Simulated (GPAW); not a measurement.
**CsI (Pm-3m): G0W0 with GPAW, start to end**

Aim: the G0W0 gap of CsI (Pm-3m) on LDA, step by step.

Main program and level: GPAW 26.7.0; LDA and many-body steps on it, plane waves.

## 1. The structure

Symmetry: Pm-3m, No. 221, cubic system. The conventional cell has a = 4.567 Å, b = 4.567 Å, c = 4.567 Å, α = 90.00°, β = 90.00°, γ = 90.00°. Nearest to Cs lie 8 I at 3.95 Å. I has 8 Cs at 3.95 Å nearest. Farther neighbours and most contacts between anions are not listed.

The cell and positions come from the Crystallography Open Database and are kept as given unless a step says otherwise. Spin-orbit coupling is left out unless a step names it.

## 2. Ground state

This step: GPAW 26.7.0; DFT, LDA, plane waves, PAW.

The ground-state density comes first.

run.py

```python
import json
import numpy as np
from gpaw.mpi import world
from ase import Atoms
from gpaw import GPAW, PW, FermiDirac

atoms = Atoms(['Cs', 'I'],
    cell=[[4.5667000000, 0.0000000000, 0.0000000000],
      [0.0000000000, 4.5667000000, 0.0000000000],
      [0.0000000000, 0.0000000000, 4.5667000000]],
    scaled_positions=[[0.0000000000, 0.0000000000, 0.0000000000],
      [0.5000000000, 0.5000000000, 0.5000000000]],
    pbc=(True, True, True))
calc = GPAW(mode=PW(450),
    xc='LDA',
    kpts={'size': (6, 6, 6), 'gamma': True},
    occupations=FermiDirac(0.001),
    nbands=-7,
    convergence={'density': 1e-6, 'bands': -3},
    maxiter=100,
    txt='gs.txt')
atoms.calc = calc
res = {'energy': atoms.get_potential_energy()}
kpts = calc.get_ibz_k_points()
res['kpts'] = kpts
res['eigenvalues'] = [calc.get_eigenvalues(kpt=k) for k in range(len(kpts))]
res['n_electrons'] = calc.get_number_of_electrons()
calc.write('gs.gpw')

if world.rank == 0:
    with open('result.json', 'w') as f:
        json.dump(res, f, default=lambda x: x.tolist())
```

Launch:

```bash
$ mpirun -n 4 gpaw python run.py
```

Numbers of over 12 decimals in the logs are rounded to 6 here.

Output:

```text
__  _  _
 | _ |_)|_||  |
 |__||  | ||/\| - 26.7.0

Input parameters:
  mode=PW(ecut=450.000000),
  convergence={'density': 1e-06, 'bands': -3},
  kpts=MonkhorstPack(size=(6, 6, 6), gamma=True),
  maxiter=100,
  nbands=-7,
  occupations=Occupations(name='fermi-dirac', width=0.001, fixmagmom=False),
  xc=XC(name='LDA')
  [... matrices ...]
Diagonalizing LCAO Hamiltonian
Converting LCAO to pw mode
    .----------.
   /|          |
  / |          |
 *  |          |
 |  |   I      |
 |  |          |
 |  .----------.
 | /          /
 |/          /
 Cs---------*

Atoms  # Å, Bohr magnetons
|   | symbol |        x |        y |        z |    initial magnetic moments |
| 0 |     Cs | 0.000000 | 0.000000 | 0.000000 | ( 0.0000,  0.0000,  0.0000) |
| 1 |      I | 2.283350 | 2.283350 | 2.283350 | ( 0.0000,  0.0000,  0.0000) |

Unit cell  # Å
| periodic |        x |        y |        z |  lengths |    angles |
|      yes | 4.566700 | 0.000000 | 0.000000 | 4.566700 | 90.000000 |
|      yes | 0.000000 | 4.566700 | 0.000000 | 4.566700 | 90.000000 |
|      yes | 0.000000 | 0.000000 | 4.566700 | 4.566700 | 90.000000 |

Number of symmetries: 48
Symmetry operations  # r_c * U_cc + t_c -> r_c
|    | kind |            matrix            |
|  0 |  E   |  1, 0, 0,  0, 1, 0,  0, 0, 1 |
|  1 |  σ   |  1, 0, 0,  0, 1, 0,  0, 0,-1 |
|  2 |  σ   |  1, 0, 0,  0, 0, 1,  0, 1, 0 |
|  3 |  C4  |  1, 0, 0,  0, 0, 1,  0,-1, 0 |
|  4 |  C4  |  1, 0, 0,  0, 0,-1,  0, 1, 0 |
|  5 |  σ   |  1, 0, 0,  0, 0,-1,  0,-1, 0 |
|  6 |  σ   |  1, 0, 0,  0,-1, 0,  0, 0, 1 |
|  7 |  C2  |  1, 0, 0,  0,-1, 0,  0, 0,-1 |
|  8 |  σ   |  0, 1, 0,  1, 0, 0,  0, 0, 1 |
|  9 |  C2  |  0, 1, 0,  1, 0, 0,  0, 0,-1 |
| 10 |  C3  |  0, 1, 0,  0, 0, 1,  1, 0, 0 |
| 11 |  S6  |  0, 1, 0,  0, 0, 1, -1, 0, 0 |
| 12 |  S6  |  0, 1, 0,  0, 0,-1,  1, 0, 0 |
| 13 |  C3  |  0, 1, 0,  0, 0,-1, -1, 0, 0 |
| 14 |  C4  |  0, 1, 0, -1, 0, 0,  0, 0, 1 |
| 15 |  S4  |  0, 1, 0, -1, 0, 0,  0, 0,-1 |
| 16 |  C3  |  0, 0, 1,  1, 0, 0,  0, 1, 0 |
| 17 |  S6  |  0, 0, 1,  1, 0, 0,  0,-1, 0 |
| 18 |  σ   |  0, 0, 1,  0, 1, 0,  1, 0, 0 |
| 19 |  C4  |  0, 0, 1,  0, 1, 0, -1, 0, 0 |
| 20 |  C2  |  0, 0, 1,  0,-1, 0,  1, 0, 0 |
| 21 |  S4  |  0, 0, 1,  0,-1, 0, -1, 0, 0 |
| 22 |  S6  |  0, 0, 1, -1, 0, 0,  0, 1, 0 |
| 23 |  C3  |  0, 0, 1, -1, 0, 0,  0,-1, 0 |
| 24 |  S6  |  0, 0,-1,  1, 0, 0,  0, 1, 0 |
| 25 |  C3  |  0, 0,-1,  1, 0, 0,  0,-1, 0 |
| 26 |  C4  |  0, 0,-1,  0, 1, 0,  1, 0, 0 |
| 27 |  σ   |  0, 0,-1,  0, 1, 0, -1, 0, 0 |
| 28 |  S4  |  0, 0,-1,  0,-1, 0,  1, 0, 0 |
| 29 |  C2  |  0, 0,-1,  0,-1, 0, -1, 0, 0 |
| 30 |  C3  |  0, 0,-1, -1, 0, 0,  0, 1, 0 |
| 31 |  S6  |  0, 0,-1, -1, 0, 0,  0,-1, 0 |
| 32 |  C4  |  0,-1, 0,  1, 0, 0,  0, 0, 1 |
| 33 |  S4  |  0,-1, 0,  1, 0, 0,  0, 0,-1 |
| 34 |  S6  |  0,-1, 0,  0, 0, 1,  1, 0, 0 |
| 35 |  C3  |  0,-1, 0,  0, 0, 1, -1, 0, 0 |
| 36 |  C3  |  0,-1, 0,  0, 0,-1,  1, 0, 0 |
| 37 |  S6  |  0,-1, 0,  0, 0,-1, -1, 0, 0 |
| 38 |  σ   |  0,-1, 0, -1, 0, 0,  0, 0, 1 |
| 39 |  C2  |  0,-1, 0, -1, 0, 0,  0, 0,-1 |
| 40 |  σ   | -1, 0, 0,  0, 1, 0,  0, 0, 1 |
| 41 |  C2  | -1, 0, 0,  0, 1, 0,  0, 0,-1 |
| 42 |  C2  | -1, 0, 0,  0, 0, 1,  0, 1, 0 |
| 43 |  S4  | -1, 0, 0,  0, 0, 1,  0,-1, 0 |
| 44 |  S4  | -1, 0, 0,  0, 0,-1,  0, 1, 0 |
| 45 |  C2  | -1, 0, 0,  0, 0,-1,  0,-1, 0 |
| 46 |  C2  | -1, 0, 0,  0,-1, 0,  0, 0, 1 |
| 47 |  i   | -1, 0, 0,  0,-1, 0,  0, 0,-1 |

BZ-sampling:
  Number of BZ points: 216
  Number of IBZ points: 20

  Monkhorst-Pack size: [6, 6, 6]
  Monkhorst-Pack shift: [0.083333, 0.083333, 0.083333]

K-points  # in reciprocal-cell coordinates
|     |                                coordinates |     weight |
|   0 | (  0.00000000,   0.00000000,   0.00000000) | 0.00462963 |
|   1 | (  0.16666667,   0.00000000,   0.00000000) | 0.02777778 |
|   2 | (  0.16666667,   0.16666667,   0.00000000) | 0.05555556 |
|   3 | (  0.16666667,   0.16666667,   0.16666667) | 0.03703704 |
|   4 | (  0.33333333,   0.00000000,   0.00000000) | 0.02777778 |
|   5 | (  0.33333333,   0.16666667,   0.00000000) | 0.11111111 |
|   6 | (  0.33333333,   0.16666667,   0.16666667) | 0.11111111 |
|   7 | (  0.33333333,   0.33333333,   0.00000000) | 0.05555556 |
|   8 | (  0.33333333,   0.33333333,   0.16666667) | 0.11111111 |
|   9 | (  0.33333333,   0.33333333,   0.33333333) | 0.03703704 |
| ... |                                            |            |
|  19 | (  0.50000000,   0.50000000,   0.50000000) | 0.00462963 |

Plane wave coefficients: 2103
Cutoff: 450.000000 eV

Spin-components: 1 (collinear spins)
Bands:           15
Projectors:      10
Spin-degeneracy: 2
Datatype:        complex128

  Storage: CPU
  Wave functions: 10_094_400 bytes (2_523_600 per core)
  Projectors: 14_132_160 bytes (3_533_040 per core)
  [... matrices ...]
Parallelization:
  kpt:    4
  domain: 1
  band:   1

Density:
  Valence electrons: 16.0
  Components: 1
  Grid points: [24 24 24]
  Charge: 0.0  # |e|

Potential:
  Grid points: [24 24 24]

species:
  Cs:
    name:    Caesium
    Z:       55.0
    valence: 9
    core:    46
    charge:  0.0  # [|e|]
    compensation charges:
      type: gauss
      rc: 0.33  # [Å]
      lmax: 2
    cutoffs:
      filter: 2.06  # [Å]
      core: 2.51  # [Å]
    projectors
    | kind |    occ | energy [eV] | rcut [Å] |
    |   5s |  2.000 |     -26.872 |    1.164 |
    |   6s |  1.000 |      -2.224 |    1.164 |
    |   5p |  6.000 |     -13.611 |    1.058 |
    |    p |        |      13.601 |    1.058 |
    |    d |        |       0.000 |    1.058 |

    Using partial waves for Cs as LCAO basis

  I:
    name:    Iodine
    Z:       53.0
    valence: 7
    core:    46
    charge:  0.0  # [|e|]
    compensation charges:
      type: gauss
      rc: 0.37  # [Å]
      lmax: 2
    cutoffs:
      filter: 2.06  # [Å]
      core: 2.90  # [Å]
    projectors
    | kind |    occ | energy [eV] | rcut [Å] |
    |   5s |  2.000 |     -17.626 |    1.164 |
    |   5p |  5.000 |      -7.241 |    1.164 |
    |    s |        |       9.585 |    1.164 |
    |    p |        |      19.970 |    1.164 |
    |    d |        |       0.000 |    1.164 |

    Using partial waves for I as LCAO basis

Reference energy: -405017.750494  # eV

eigensolver:
  PPCG
  Converge bands: -3
  niter=2

density mixing:
  MSR1-Mixer
  Pratt-step length: 0.05
  Maximum mixing coefficient: 0.75
  Old densities: 10
  SVD Regularization: 0.005
  Good broyden scale: 1.0
  Trust region scale: 1.0
  Backstep threshold: 4.0
  History deletion threshold: 6.0
  Fourier metric: weight=20.0, sigma=0.015

occupation numbers:
  Fermi-Dirac:
    width: 0.0010  # eV

poisson solver:
  ecut: 3600.000000  # eV

xc functional:
  name: None

Initialization done in: 1.407 s

convergence criteria:
- Maximum integral of absolute [dens]ity change: 1e-06 electrons / valence electron
- Maximum [total energy] change in last 3 cyles: 0.0005 eV / valence electron
- Maximum integral of absolute [eigenst]ate change: 4e-08 eV^2 / valence electron
maximum number of iterations: 100

SCF iterations
|iter     |     time |      energy | eigst |  dens |
|iter:   1|  |   -6.357672 | +1.25 |       |
|iter:   2|  |   -6.318747 | +0.23 | -1.30 |
|iter:   3|  |   -6.123289 | -0.70 | -1.33 |
|iter:   4|  |   -6.118878 | -1.00 | -1.82 |
|iter:   5|  |   -6.118492c| -1.90 | -2.30 |
|iter:   6|  |   -6.118497c| -3.51 | -2.99 |
|iter:   7|  |   -6.118498c| -4.31 | -3.61 |
|iter:   8|  |   -6.118498c| -5.59 | -4.57 |
|iter:   9|  |   -6.118498c| -6.77 | -5.37 |
|iter:  10|  |   -6.118498c| -8.03c| -5.77 |
|iter:  11|  |   -6.118498c| -8.63c| -6.73c|

Converged in 11 steps
SCF loop duration: 1.431 s (0.130 s/step)
Energy contributions relative to reference atoms: (reference = -405017.750494)
  [... matrices ...]
Energy contributions:
  Kinetic:           5.006564
  Coulomb:          -4.872596
  Zero:             -0.055999
  External:          0.000000
  Xc:               -6.196467
  Entropy:          -0.000000
  Spinorbit:         0.000000
  ----------------------------
  Free energy:      -6.118498
  Extrapolated:     -6.118498

dipole moment: (-25.716563, -25.716563, -25.716563)  # |e|*Ang

Fermi level: 3.879
Eigenvalues  # (at kpt = [0.000, 0.000, 0.000])
| band index |      eig [eV] | occ [0-2] |
|          0 |       -18.076 |     2.000 |
|          1 |        -8.432 |     2.000 |
|          2 |        -4.734 |     2.000 |
|          3 |        -4.734 |     2.000 |
|          4 |        -4.734 |     2.000 |
|          5 |         2.219 |     2.000 |
|          6 |         2.219 |     2.000 |
|          7 |         2.219 |     2.000 |
|          8 |         5.842 |     0.000 |
|          9 |         6.292 |     0.000 |
|         10 |         6.292 |     0.000 |
|         11 |        10.022 |     0.000 |
|         12 |        10.022 |     0.000 |
|         13 |        10.022 |     0.000 |
|         14 |        12.491 |     0.000 |

Gap: 3.533 eV
Transition (v -> c):
  (s=0, k=16, n=7, [0.50, 0.50, 0.00]) -> (s=0, k=0, n=8, [0.00, 0.00, 0.00])
Direct/indirect transitions are different
Direct gap: 3.623 eV
Transition at: (s=0, k=0, n=7, [0.00, 0.00, 0.00])
# Writing to gs.gpw (mode='')
  [... matrices ...]
```

Wall time 4.3 s (4 MPI ranks of Intel Xeon 6975P-C (Granite Rapids), shared host); peak memory 0.65 GiB; 16 s of CPU time.

This step gave:

```yaml
total_energy: -6.118 eV
gap: 3.533 eV
k_of_the_valence_top: 0.5, 0.5, 0
k_of_the_conduction_bottom: 0, 0, 0
least_direct_gap: 3.623 eV
```

The gap is indirect, with the least direct gap 0.09 eV higher.

## 3. Bands along the symmetry lines

Levels along a band path, at the cheap level, show where the edges lie and whether the meshes to come will hold them.

run.py

```python
import json
import numpy as np
from gpaw.mpi import world
from gpaw import GPAW

path = [[0.000000, 0.000000, 0.000000],
    [0.000000, 0.062500, 0.000000],
    [0.000000, 0.125000, 0.000000],
    [0.000000, 0.187500, 0.000000],
    [0.000000, 0.250000, 0.000000],
    [0.000000, 0.312500, 0.000000],
    [0.000000, 0.375000, 0.000000],
    [0.000000, 0.437500, 0.000000],
    [0.000000, 0.500000, 0.000000],
    [0.062500, 0.500000, 0.000000],
    [0.125000, 0.500000, 0.000000],
    [0.187500, 0.500000, 0.000000],
    [0.250000, 0.500000, 0.000000],
    [0.312500, 0.500000, 0.000000],
    [0.375000, 0.500000, 0.000000],
    [0.437500, 0.500000, 0.000000],
    [0.500000, 0.500000, 0.000000],
    [0.437500, 0.437500, 0.000000],
    [0.375000, 0.375000, 0.000000],
    [0.312500, 0.312500, 0.000000],
    [0.250000, 0.250000, 0.000000],
    [0.187500, 0.187500, 0.000000],
    [0.125000, 0.125000, 0.000000],
    [0.062500, 0.062500, 0.000000],
    [0.000000, 0.000000, 0.000000],
    [0.062500, 0.062500, 0.062500],
    [0.125000, 0.125000, 0.125000],
    [0.187500, 0.187500, 0.187500],
    [0.250000, 0.250000, 0.250000],
    [0.312500, 0.312500, 0.312500],
    [0.375000, 0.375000, 0.375000],
    [0.437500, 0.437500, 0.437500],
    [0.500000, 0.500000, 0.500000],
    [0.437500, 0.500000, 0.437500],
    [0.375000, 0.500000, 0.375000],
    [0.312500, 0.500000, 0.312500],
    [0.250000, 0.500000, 0.250000],
    [0.187500, 0.500000, 0.187500],
    [0.125000, 0.500000, 0.125000],
    [0.062500, 0.500000, 0.062500],
    [0.000000, 0.500000, 0.000000],
    [0.500000, 0.500000, 0.500000],
    [0.500000, 0.500000, 0.437500],
    [0.500000, 0.500000, 0.375000],
    [0.500000, 0.500000, 0.312500],
    [0.500000, 0.500000, 0.250000],
    [0.500000, 0.500000, 0.187500],
    [0.500000, 0.500000, 0.125000],
    [0.500000, 0.500000, 0.062500],
    [0.500000, 0.500000, 0.000000]]
calc = GPAW('gs.gpw').fixed_density(kpts=path,
    symmetry='off',
    nbands=18,
    convergence={'bands': 14},
    txt='bands.txt')
res = {}
kpts = calc.get_ibz_k_points()
res['kpts'] = kpts
res['eigenvalues'] = [calc.get_eigenvalues(kpt=k) for k in range(len(kpts))]
res['n_electrons'] = calc.get_number_of_electrons()

if world.rank == 0:
    with open('result.json', 'w') as f:
        json.dump(res, f, default=lambda x: x.tolist())
```

Launch:

```bash
$ mpirun -n 4 gpaw python run.py
```

Output:

```text
Diagonalizing LCAO Hamiltonian
Converting LCAO to pw mode
convergence criteria:
- Maximum integral of absolute [eigenst]ate change: 4e-08 eV^2 / valence electron
maximum number of iterations: 100

SCF iterations
|iter     |     time |      energy | eigst |  dens |
|iter:   1|  |             | +1.78 |       |
|iter:   2|  |             | +0.67 |       |
|iter:   3|  |             | +0.01 |       |
[...]
|iter:   7|  |             | -5.93 |       |
|iter:   8|  |             | -7.25 |       |
|iter:   9|  |             | -8.04c|       |
SCF steps: 9
  __  _  _
 | _ |_)|_||  |
 |__||  | ||/\| - 26.7.0

Input parameters:
  mode=PW(ecut=450.000000),
  convergence={'bands': 14},
  gpts=array([24, 24, 24]),
  kpts=KPoints(kpts=array([[0.    , 0.    , 0.    ],
         [0.    , 0.0625, 0.    ],
         [0.    , 0.125 , 0.    ],
         [0.    , 0.1875, 0.    ],
         [0.    , 0.25  , 0.    ],
         [0.    , 0.3125, 0.    ],
         [0.    , 0.375 , 0.    ],
         [0.    , 0.4375, 0.    ],
[...]
[0.0625, 0.5   , 0.    ],
[...]
[0.1875, 0.5   , 0.    ],
[...]
[0.3125, 0.5   , 0.    ],
[...]
[0.4375, 0.5   , 0.    ],
[...]
[0.4375, 0.4375, 0.    ],
[...]
[0.3125, 0.3125, 0.    ],
[...]
[0.1875, 0.1875, 0.    ],
[...]
[0.0625, 0.0625, 0.    ],
[...]
[0.0625, 0.0625, 0.0625],
[...]
[0.1875, 0.1875, 0.1875],
[...]
[0.3125, 0.3125, 0.3125],
[...]
[0.4375, 0.4375, 0.4375],
[...]
[0.4375, 0.5   , 0.4375],
[...]
[0.3125, 0.5   , 0.3125],
[...]
[0.1875, 0.5   , 0.1875],
[...]
[0.0625, 0.5   , 0.0625],
[...]
[0.5   , 0.5   , 0.4375],
[...]
[0.5   , 0.5   , 0.3125],
         [0.5   , 0.5   , 0.25  ],
         [0.5   , 0.5   , 0.1875],
         [0.5   , 0.5   , 0.125 ],
         [0.5   , 0.5   , 0.0625],
         [0.5   , 0.5   , 0.    ]])),
  maxiter=100,
  nbands=18,
  occupations=Occupations(name='fermi-dirac', width=0.001, fixmagmom=False),
  parallel={},
  symmetry=Symmetry(point_group=False, time_reversal=False),
  xc=XC(name='LDA')
  [... matrices ...]
timing:  # [seconds]
  Total: 0.051  # ━━━━━━━━━━━━━━━━━━━━━━━━━━━━━━━━━━━━━━━━━━━━━━━━━━━━━━━━━━━
```

The job ended after 5.5 s (4 MPI ranks; peak memory 0.72 GiB).

Numbers from this step:

```
gap                        : 3.533 eV
k of the valence top       : 0.5, 0.5, 0
k of the conduction bottom : 0, 0, 0
least direct gap           : 3.623 eV
```

The gap is 3.533 eV, as in the run before at this level.

The electronic bands at the labelled points (eV, zero at the top of the highest filled band; v1 is the highest filled band, c1 the lowest empty one):

```
    point     v4     v3     v2     v1    c1    c2    c3    c4
        Γ  -7.04  -0.09  -0.09  -0.09  3.53  3.98  3.98  7.71
  halfway  -7.01  -0.99  -0.17  -0.17  4.35  4.70  5.25  7.59
        X  -6.98  -1.62  -0.25  -0.25  5.01  6.24  6.50  6.67
  halfway  -6.96  -1.26  -0.60  -0.13  4.73  5.33  6.68  6.73
        M  -6.93  -0.88  -0.88   0.00  4.00  4.73  5.99  5.99
  halfway  -6.98  -0.99  -0.57  -0.15  4.80  5.00  5.91  6.66
        Γ  -7.04  -0.09  -0.09  -0.09  3.53  3.98  3.98  7.71
  halfway  -7.11  -0.76  -0.71  -0.71  5.80  5.80  5.94  6.13
        R  -7.31  -1.34  -1.34  -1.34  6.98  6.98  6.98  7.74
  halfway  -7.15  -1.17  -0.86  -0.50  5.30  5.67  5.78  7.23
        X  -6.98  -1.62  -0.25  -0.25  5.01  6.24  6.50  6.67
jump to R  -7.31  -1.34  -1.34  -1.34  6.98  6.98  6.98  7.74
  halfway  -7.13  -1.11  -1.11  -0.77  5.13  6.23  6.29  6.29
        M  -6.93  -0.88  -0.88   0.00  4.00  4.73  5.99  5.99
```

## 4. Empty states on the mesh, 4×4×4 mesh, 510 bands

The sums over transitions need many empty states on a uniform mesh; this step solves for them.

run.py

```python
import json
import numpy as np
from gpaw.mpi import world
from gpaw import GPAW

calc = GPAW('gs.gpw').fixed_density(kpts={'size': (4, 4, 4), 'gamma': True},
    parallel={'domain': 1, 'band': 1},
    txt='nscf.txt')
calc.diagonalize_full_hamiltonian(nbands=510)
calc.write('full.gpw', mode='all')
res = {}
kpts = calc.get_ibz_k_points()
res['kpts'] = kpts
res['eigenvalues'] = [calc.get_eigenvalues(kpt=k) for k in range(len(kpts))]
res['n_electrons'] = calc.get_number_of_electrons()

if world.rank == 0:
    with open('result.json', 'w') as f:
        json.dump(res, f, default=lambda x: x.tolist())
```

Launch:

```bash
$ mpirun -n 4 gpaw python run.py
```

Output:

```text
Diagonalizing LCAO Hamiltonian
Converting LCAO to pw mode
convergence criteria:
- Maximum integral of absolute [eigenst]ate change: 4e-08 eV^2 / valence electron
maximum number of iterations: 100

SCF iterations
|iter     |     time |      energy | eigst |  dens |
|iter:   1|  |             | +1.32 |       |
|iter:   2|  |             | +0.05 |       |
|iter:   3|  |             | -0.32 |       |
[...]
|iter:   8|  |             | -6.08 |       |
|iter:   9|  |             | -7.18 |       |
|iter:  10|  |             | -7.64c|       |
SCF steps: 10
  __  _  _
 | _ |_)|_||  |
 |__||  | ||/\| - 26.7.0

Input parameters:
  mode=PW(ecut=450.000000),
  convergence={'density': 1e-06, 'bands': -3},
  gpts=array([24, 24, 24]),
  kpts=MonkhorstPack(size=(4, 4, 4), gamma=True),
  maxiter=100,
  nbands=15,
  occupations=Occupations(name='fermi-dirac', width=0.001, fixmagmom=False),
  parallel={'domain': 1, 'band': 1},
  xc=XC(name='LDA')
Matrix size: 2103x2103
# Writing to full.gpw (mode='all')
  [... matrices ...]

timing:  # [seconds]
  Total: 12.570  # ━━━━━━━━━━━━━━━━━━━━━━━━━━━━━━━━━━━━━━━━━━━━━━━━━━━━━━━━━━
```

Wall time 16 s (4 MPI ranks); peak memory 2.1 GiB.

Numbers from this step:

```
gap                                                           : 3.533 eV
k of the valence top                                          : 0.5, 0.5, 0
k of the conduction bottom                                    : 0, 0, 0
least direct gap                                              : 3.623 eV
k points computed                                             : 10
lowest point of the top converged band, above the valence top : 167.7372 eV
```

On this mesh the gap is 3.533 eV.

(Continued in part 2 of 2.)

[Paths, hosts, dates, memory and timing lines, banners, echoed tables and standing remarks are left out of the program output.]

[Logs are printed without paths, hosts, clocks, repeated set-up lines and the standing remarks that a program may print on its own settings, such as how far it seeks lower states.]

[Runs of the session that timed out or met a known fault of the program may be left out.]

[Hosts, paths, dates, database ids (printed as entryN), source tags and the programs' standing remarks are cut or masked in the printed files.]
